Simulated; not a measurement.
# Cubic perovskite-type RbCaH3, size series (40 atoms): cheaper and dearer calculations compared

Aim: see how far forces, energy, pressure and gap of cubic perovskite-type RbCaH3, size series (40 atoms) move when the settings change, and what each change costs. A setting counts as converged where the r.m.s. difference of forces stays under 1 % of the r.m.s. force.

Main program and level: unnamed code; Kohn-Sham DFT, PBE, PAW (set soft_2), plane waves.

Most raw output is cut from this account.

### Step 1. The starting structure

The cell holds 40 atoms: 8 Rb, 8 Ca and 24 H. Cell: a = 9.094 Å, b = 9.094 Å, c = 9.094 Å, α = 90.0°, β = 90.0°, γ = 90.0°. It derives from RbCaH3 (cubic perovskite-type), repeated 2×2×2. Cubic perovskite-type RbCaH3 (cell 4.547, 4.547, 4.547, 90, 90, 90), 2 x 2 x 2 conventional cells; every coordinate displaced by a Gaussian of 0.05 Å.

### Step 2. Plane-wave single point

This run is the reference for what follows, at a cutoff of 420 eV.

The input, input.yaml:

```yaml
crystal:
  lattice:
    - [9.094, 0.0, 0.0]
    - [0.0, 9.094, 0.0]
    - [0.0, 0.0, 9.094]
  atoms:
    - { symbol: Rb, position: [0.0105, 0.00498, 0.00135] }
    - { symbol: Ca, position: [0.2531, 0.24713, 0.25952] }
    - { symbol: H, position: [0.24617, 0.24249, 0.99356] }
    - { symbol: H, position: [0.00126, 0.25388, 0.25685] }
    - { symbol: H, position: [0.25323, 0.99165, 0.25098] }
    - { symbol: Rb, position: [0.00102, 0.98883, 0.49663] }
    - { symbol: Ca, position: [0.24209, 0.24344, 0.74915] }
    - { symbol: H, position: [0.25078, 0.24673, 0.4911] }
[... 28 atom lines left out ...]
    - { symbol: Ca, position: [0.75209, 0.74007, 0.7497] }
    - { symbol: H, position: [0.75171, 0.74921, 0.50242] }
    - { symbol: H, position: [0.49888, 0.75568, 0.75065] }
    - { symbol: H, position: [0.75318, 0.49862, 0.75214] }
kpoints:
  mp_grid: { grid: [2, 2, 2] }
hamiltonian:
  xc: pbe
scf:
  occupations: { method: gaussian, width: 0.05 }
output:
  forces: true
  stress: true
  populations: true
  dos:
    method: { smearing: { sigma: 0.1 } }
    de: 0.1
    projected: { site_lists: { Ca: [Ca], H: [H], Rb: [Rb] } }
  eigenvalues: true
  write_density: true
  write_potential: true
  volumetric_format: npy
```

On the command line:

```sh
$ dft run input.yaml --threads 4 --pin off --max-ram 8192MiB --backend cpu --events-out ev --progress --plain --runs-dir out
```

It took 16 s on 4 threads of AMD EPYC 7R43, shared host; peak memory 2.2 GiB.

The run gave:

```
free energy                                      : -41069.6342 eV
free energy per atom                             : -1026.7409 eV/atom
SCF cycles                                       : 6
pressure                                         : 0.003785 GPa
r.m.s. force component                           : 0.1821 eV/Å
longest force                                    : 0.8203 eV/Å
Fermi energy                                     : 3.708 eV
gap (highest filled to lowest empty level) : 3.111 eV
spilling of the projection                       : 0.01047
```

The r.m.s. force component of 0.18 eV/Å and the pressure of 0.0038 GPa set the scale for the differences below.

### Step 3. Support functions high

The cell is solved in localised support functions. The level high gives here a grid of 48×48×48 points and a radius of 4.78 Å.

This step: Kohn-Sham DFT, PBE, PAW (set soft_2), localised support functions (high).

input.yaml, the sections that differ from step 2:

```yaml
scf:
  occupations: { method: gaussian, width: 0.05 }
  eigensolver: { kind: { support_functions: { accuracy: high } } }
  max_iter: 150
output:
  forces: true
  stress: true
# crystal, kpoints, hamiltonian: as in step 2
```

Elapsed: 60 s, on 4 threads; peak memory 1.6 GiB.

The program notes that the band table was not solved further than the SCF left it and it switched symmetry off.

Keys that differ from the reference: support_functions.accuracy = "high" and scf.max_iter = 150.

Forces differ from the reference by 0.16 meV/Å r.m.s., 0.087 % of their size, well within a tolerance of 1 %; the energy by -1.1 meV/atom. It took 60 s and 13 cycles; the reference's time can't be set against it, since the two runs asked for unlike analyses.

### Step 4. K-mesh 3×3×3

A denser mesh tests the sampling of the Brillouin zone.

This step: Kohn-Sham DFT, PBE, PAW (set soft_2), plane waves.

input.yaml, the sections that differ from step 3:

```yaml
kpoints:
  mp_grid: { grid: [3, 3, 3] }
scf:
  occupations: { method: gaussian, width: 0.05 }
output:
  forces: true
  stress: true
  populations: true
  dos:
    method: { smearing: { sigma: 0.1 } }
    de: 0.1
    projected: { site_lists: { Ca: [Ca], H: [H], Rb: [Rb] } }
  eigenvalues: true
# crystal, hamiltonian: as in step 3
```

The job ended after 46 s (4 threads; peak memory 2.6 GiB).

Forces differ from the reference by 0.046 meV/Å r.m.s., 0.025 % of their size, well within a tolerance of 1 %. It took 46 s and 6 cycles; the reference's time can't be set against it, since the two runs asked for unlike analyses.

### Step 5. Accuracy high

The program's preset is set to high. The cutoff stays at 420 eV, so this doesn't test the plane-wave basis.

input.yaml, the sections that differ from step 4:

```yaml
kpoints:
  mp_grid: { grid: [2, 2, 2] }
output:
  forces: true
  stress: true
  populations: true
  dos:
    method: { smearing: { sigma: 0.15 } }
    de: 0.1
    projected: { site_lists: { Ca: [Ca], H: [H], Rb: [Rb] } }
  eigenvalues: true
accuracy: high
# crystal, hamiltonian, scf: as in step 4
```

Wall time 17 s (4 threads); peak memory 2.3 GiB; 65 s of CPU time.

Forces differ from the reference by 0.013 meV/Å r.m.s., 0.0073 % of their size, well within a tolerance of 1 %.

### Step 6. Own harder PAW set (800 eV)

The potentials are swapped, which tests an error that a higher cutoff doesn't remove. Both sets freeze the same number of core electrons. Besides, the cutoff goes from 420 to 800 eV.

This step: Kohn-Sham DFT, PBE, PAW (dft set), plane waves.

input.yaml, as its differences from that of step 5:

```diff
@@ -11,2 +11,3 @@
   xc: pbe
+  pseudopotentials: { kind: paw, source: dft }
 scf:
@@ -16,3 +17,3 @@
   stress: true
-  populations: true
+  populations: intrinsic
   dos:
@@ -22,2 +23 @@
   eigenvalues: true
-accuracy: high
```

The job ended after 66 s (4 threads; peak memory 6.4 GiB).

Keys that differ from the reference: hamiltonian.pseudopotentials.kind = "paw" and hamiltonian.pseudopotentials.source = "dft".

Forces differ from the reference by 0.14 meV/Å r.m.s., 0.079 % of their size. It took 66 s and 8 cycles; the reference's time can't be set against it, since the two runs asked for unlike analyses.

### Step 7. Γ point alone

Γ alone is the cheapest sampling; it is sound only if the cell is large enough.

This step: Kohn-Sham DFT, PBE, PAW (set soft_2), plane waves.

input.yaml, the sections that differ from step 6:

```yaml
kpoints:
  mp_grid: { grid: [1, 1, 1] }
hamiltonian:
  xc: pbe
output:
  forces: true
  stress: true
  populations: true
  dos:
    method: { smearing: { sigma: 0.1 } }
    de: 0.1
    projected: { site_lists: { Ca: [Ca], H: [H], Rb: [Rb] } }
  eigenvalues: true
# crystal, scf: as in step 6
```

It took 2.8 s on 4 threads; peak memory 0.72 GiB; 9.4 s of CPU time.

Forces differ from the reference by 6.6 meV/Å r.m.s., 3.6 % of their size, over a tolerance of 1 %; the energy by +17 meV/atom, the pressure by +0.46 GPa and the gap by -0.018 eV. The setting is coarser than the default on purpose.

### Step 8. Cutoff 300 eV

The basis is cut, and this run measures the price in accuracy. It goes from 420 to 300 eV.

input.yaml, the sections that differ from step 7:

```yaml
kpoints:
  mp_grid: { grid: [2, 2, 2] }
output:
  forces: true
  stress: true
  populations: true
  dos:
    method: { smearing: { sigma: 0.15 } }
    de: 0.1
    projected: { site_lists: { Ca: [Ca], H: [H], Rb: [Rb] } }
  eigenvalues: true
basis:
  ecutwfc: "300 eV"
# crystal, hamiltonian, scf: as in step 7
```

It took 9.7 s on 4 threads; peak memory 1.5 GiB.

The program notes that the cutoff lies under the one recommended for these potentials.

Forces differ from the reference by 2.6 meV/Å r.m.s., 1.4 % of their size, over a tolerance of 1 %; the energy by +14 meV/atom and the pressure by +0.025 GPa. The setting is coarser than the default on purpose.

### Step 9. Cutoff 600 eV

A higher cutoff tests whether the basis of the reference is converged. It goes from 420 to 600 eV.

input.yaml, as its differences from that of step 8:

```diff
@@ -18,3 +18,3 @@
   dos:
-    method: { smearing: { sigma: 0.15 } }
+    method: { smearing: { sigma: 0.1 } }
     de: 0.1
@@ -23,2 +23,2 @@
 basis:
-  ecutwfc: "300 eV"
+  ecutwfc: "600 eV"
```

It took 34 s on 4 threads; peak memory 3.5 GiB.

Forces differ from the reference by 0.13 meV/Å r.m.s., 0.074 % of their size, well within a tolerance of 1 %; the energy by -0.99 meV/atom. It took 34 s and 6 cycles; the reference's time can't be set against it, since the two runs asked for unlike analyses.

### Step 10. Support functions low

With localised support functions most steps grow linearly with size, though the diagonalisation grows faster unless the density matrix is cut; this run measures error and cost at this size. The level low gives here a grid of 48×48×48 points and a radius of 3.99 Å.

This step: Kohn-Sham DFT, PBE, PAW (set soft_2), localised support functions (low).

input.yaml, the sections that differ from step 9:

```yaml
scf:
  occupations: { method: gaussian, width: 0.05 }
  eigensolver: { kind: { support_functions: { accuracy: low } } }
  max_iter: 150
output:
  forces: true
  stress: true
# crystal, kpoints, hamiltonian: as in step 9
# basis: removed
```

Run time: 32 s. Hardware: 4 threads; peak memory 1.1 GiB.

Keys that differ from the reference: support_functions.accuracy = "low" and scf.max_iter = 150.

Forces differ from the reference by 0.25 meV/Å r.m.s., 0.14 % of their size, well within a tolerance of 1 %; the energy by -1.1 meV/atom. It took 32 s and 9 cycles; the reference's time can't be set against it, since the two runs asked for unlike analyses.

### Step 11. The ladder side by side

Each row is set against the plane-wave reference (Kohn-Sham DFT, PBE, PAW (set soft_2), plane waves; r.m.s. force component 0.182 eV/Å). Energies are set beside the reference only for runs with its functional, potentials and electron count. The program adds a Pulay correction for the finite basis to its stress, so pressure follows the cutoff otherwise than in a code without one. Times are for 4 threads of AMD EPYC 7R43, shared host. The reference's time includes the DOS and grids, which some other runs skip.

```csv
run,"Δ force, r.m.s. (meV/Å)",share of r.m.s. force (%),Δ energy (meV/atom),Δ pressure (GPa),Δ gap (eV),cycles,time,host memory (GiB)
reference,-,-,-,-,-,6,16 s,2.2
support functions high,0.158,0.0866,-1.14,-4.0e-4,3.0e-4,13,60 s,1.6
k-mesh 3×3×3,0.046,0.0253,-0.0367,-0.0015,2.0e-4,6,46 s,2.6
accuracy high,0.013,0.0073,0,0,0,8,17 s,2.3
own harder PAW set (800 eV),0.143,0.0785,-,-0.001,3.0e-4,8,66 s,6.4
Γ point alone,6.61,3.63,16.6,0.459,-0.0176,6,2.8 s,0.72
cutoff 300 eV,2.55,1.40,14.3,0.0252,0.0016,7,9.7 s,1.5
cutoff 600 eV,0.134,0.0736,-0.987,3.0e-4,0,6,34 s,3.5
support functions low,0.25,0.137,-1.13,9.0e-4,6.0e-4,9,32 s,1.1
```

### Step 12. The reference in detail

The comparisons rest on this run, so its electronic structure is set out here.

Length of the force by element:

```csv
element,coordination,atoms,mean length of the force (eV/Å),spread,least,most
Ca,all,8,0.499,0.162,0.290,0.820
H,all,24,0.208,0.142,0.0662,0.533
Rb,all,8,0.159,0.0826,0.0644,0.341
```

Löwdin charges by element (they lack the spilled electrons, 0.046 e an atom on average):

```csv
element,coordination,atoms,mean charge (e),spread,least,most
Ca,all,8,1.53,9.0e-4,1.53,1.53
H,all,24,-0.648,0.0034,-0.653,-0.643
Rb,all,8,0.646,0.001,0.644,0.648
```

Density of states as counts of states in windows of 1 eV (from the Fermi level), total and the larger projections:

```csv
from (eV),to (eV),total,H s,Rb s,Ca s
-10,-5,0.0,0.0,0.0,0.0
-5,-4,0.4,0.2,0.1,0.1
-4,-3,7.6,4.3,1.2,1.8
-3,-2,16.3,12.9,0.9,1.6
-2,-1,23.7,21.4,0.6,0.1
-1,1,0.0,0.0,0.0,0.0
1,2,0.8,0.0,0.6,0.0
2,3,12.9,0.5,4.2,0.3
3,4,24.3,0.1,0.5,0.3
```

Between -26 and -10 eV lie 96 more states.

The stored curve holds about 144 of the 176 electrons; the rest, give or take the few that broadening carries across the Fermi level, lie in deeper levels below its range.

The levels nearest the highest filled one (over half full), pooled over k-points and spins:

```csv
level less the highest filled one (eV),occupation
-0.0614,2
-0.0525,2
-0.0458,2
-0.0376,2
-0.0355,2
0,2
3.11,0
3.12,0
3.12,0
3.62,0
3.63,0
3.65,0
```

Electrostatic potential energy in the ac plane at fractional y = 0.242, with atoms of Ca and H within 0.2 Å of it. With pseudopotentials it is smooth inside the atoms' cores, unlike the true potential.

Values in eV, 13 rows by 16 columns, each cell a mean:
```
  7   7   7  -2  -6   7   7   7   7   7   7   1  -8   6   7   7
  7   6   3  -1  -1   3   6   7   8   7   4   0  -2   2   6   7
 -4   4  -8 -37 -38 -11   4   3  -1   5  -4 -31 -40 -16   3   1
-11   4 -11 -43 -45 -14   4  -5 -17   4  -6 -38 -47 -21   2  -3
  7   6   1  -7  -8   1   6   7   7   7   3  -6  -9  -1   5   7
  7   7   6   4   3   6   7   7   7   7   7   1  -2   6   7   7
  7   7   7  -7 -21   6   7   7   6   7   7  -6 -14   7   7   7
  7   7   6   3   1   4   6   7   7   6   5   3   2   4   6   7
  6   6  -1 -19 -26  -8   4   7   7   5  -2 -21 -27  -8   4   6
-20   4  -8 -43 -49 -24   2  -3 -21   3  -8 -43 -49 -23   2  -6
  5   6  -1 -18 -24  -7   4   5   1   6   0 -17 -23  -6   4   6
  7   7   6   4   3   5   6   7   7   7   6   4   4   5   7   7
  7   7   7  -4 -10   7   7   7   7   7   7  -1 -12   6   7   7
```
Columns run along a (9.1 Å; values clipped at the 3rd and 97th percentile), rows up along c (9.1 Å). Atoms in or near the plane, at fractional coordinates: Ca at (0.25, 0.26), H at (0.25, 0.99), H at (0.00, 0.26), Ca at (0.24, 0.75), H at (0.25, 0.49), H at (0.00, 0.75), Ca at (0.75, 0.26), H at (0.75, 0.99), H at (0.51, 0.25), Ca at (0.75, 0.75), H at (0.75, 0.51), H at (0.50, 0.74).

Valence density in the ac plane at fractional y = 0.242, with atoms of Ca and H within 0.2 Å of it. It is the smooth field of the valence electrons, not physical close to the nuclei.

Ten steps, logarithmic in the rise over the least value, from '_' (0.0 e/Å³) to '@' (6.5 e/Å³), each cell a mean:
```
______..--++**==::..____________..--++++==::..____
______..::--==--::..____________..::------..______
..____....::--::..______________..::::--::..____..
::::....--++++==::......::::......--++++==::....::
==--::--**%%%%##++::::--==--::::--**%%%%##==::--==
**==--==##@@@@@@**--::==**++--::==##@@@@%%++----++
++==::--##@@@@%%**::::==**++--::==##@@@@%%++::--++
--::::::==####**--..::------::..::++####**--..::--
........::--==--........::........::====--........
________..::::::..______________..::----::..______
______..::--==--::..____________::--++++--..______
______..--++**++--..__________..::==****==::______
______..::==**++--..____________::--====--..______
______..::--==--::..____________..::----::..______
....__....------::..____....____..::----::..____..
::::....--++****--......::::....::==****++::....::
++--::::++%%@@%%**--::--====--::==##@@@@##==::--==
**==----**@@@@@@##==::==**++==--++%%@@@@%%++----++
++==::::++%%@@%%**--::==++++--::==##%%@@##==::--==
--::....--++****==....::----::..::==****==::..::::
....____..::--::..____........__....::::::..__....
________..::::::..______________....::::::..______
______..::--==--::..____________..::====--..______
______..--++**==::..____________..--++**==::..____
```
Columns run along a (9.1 Å), rows up along c (9.1 Å). Atoms in or near the plane, at fractional coordinates: Ca at (0.25, 0.26), H at (0.25, 0.99), H at (0.00, 0.26), Ca at (0.24, 0.75), H at (0.25, 0.49), H at (0.00, 0.75), Ca at (0.75, 0.26), H at (0.75, 0.99), H at (0.51, 0.25), Ca at (0.75, 0.75), H at (0.75, 0.51), H at (0.50, 0.74).

Mean Löwdin charges: Ca +1.53, H -0.65, Rb +0.65 e (they miss 1.0 % of the electrons, so they add up to more than the cell's charge).

[end of part 1 of 2]

[Logs are printed without paths, hosts, clocks, repeated set-up lines and the standing remarks that a program may print on its own settings, such as how far it seeks lower states.]

[Hosts, paths, dates, database ids (printed as entryN), source tags and the programs' standing remarks are cut or masked in the printed files.]
